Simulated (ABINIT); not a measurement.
MgO (Fm-3m), treated twice.

```
Mg O
1.0
     0.00000    2.09700    2.09700
     2.09700    0.00000    2.09700
     2.09700    2.09700    0.00000
Mg O
1 1
Direct
  0.00000 0.00000 0.00000
  0.50000 0.50000 0.50000
```

The cell and positions are those that the Materials Project relaxed with its own functionals (PBE, PBE+U or r2SCAN), kept fixed.

The first (ABINIT, G0W0 on PBEsol, norm-conserving files, 6×6×6 mesh, 96 bands, screening to 244.9 eV, Godby-Needs plasmon pole) moved the gap on the mesh from 4.79 eV to 7.32 eV.

Question: What gap does the second give (ABINIT, evGW on PBEsol, norm-conserving files, 6×6×6 mesh, 96 bands, screening to 244.9 eV, Godby-Needs plasmon pole, carried to self-consistency)?

8.47 eV, that is +1.15 eV from the first. Updating W too weakens the screening and widens the gap further.

In the updated screening the q = 0 part is built from Kohn-Sham bands under a rigid shift, the other q from the quasiparticle levels.

Measured cost of this study's runs, whether or not they are used above (ABINIT, PBEsol, MgO, 2 atoms, cutoff 38 Ha), all on 4 MPI ranks of Arm Neoverse V1, shared host:

| run | k-mesh | bands | screening cutoff | frequencies | runs | wall time |
| --- | --- | --- | --- | --- | --- | --- |
| SCF | 8×8×8 | – | – | – | 1 | 5 s |
| states at fixed density | 6×6×6 | 104 | – | – | 1 | 12 s |
| screening | 6×6×6 | 96 | 9 Ha | plasmon pole | 1 | 74 s |
| G0W0 self-energy | 6×6×6 | 96 | 9 Ha | plasmon pole | 1 | 15 s |
| screening, one cycle | 6×6×6 | 96 | 9 Ha | plasmon pole | 8 | 4.1 to 74 s each |
| evGW self-energy, one cycle | 6×6×6 | 96 | 9 Ha | plasmon pole | 4 | 12 min each |

Each time is that of one step. Some steps read the files of earlier runs, which need not all be listed here.

[Paths, hosts, dates, memory and timing lines, banners, echoed tables and standing remarks are left out of the program output.]

[Logs are printed without paths, hosts, clocks, repeated set-up lines and the standing remarks that a program may print on its own settings, such as how far it seeks lower states.]

[Runs of the session that timed out or met a known fault of the program may be left out.]

[Hosts, paths, dates, database ids (printed as entryN), source tags and the programs' standing remarks are cut or masked in the printed files.]

[G0W0 gaps are taken among the corrected bands and points alone; a level outside them can change the order at an edge.]

[Where the unnamed code stands beside ABINIT at settings called matched, ABINIT's density can come from a denser mesh and the files from another edition; pairs whose starting gaps differed by over 0.03 eV were left out, so agreement reads better than it is.]
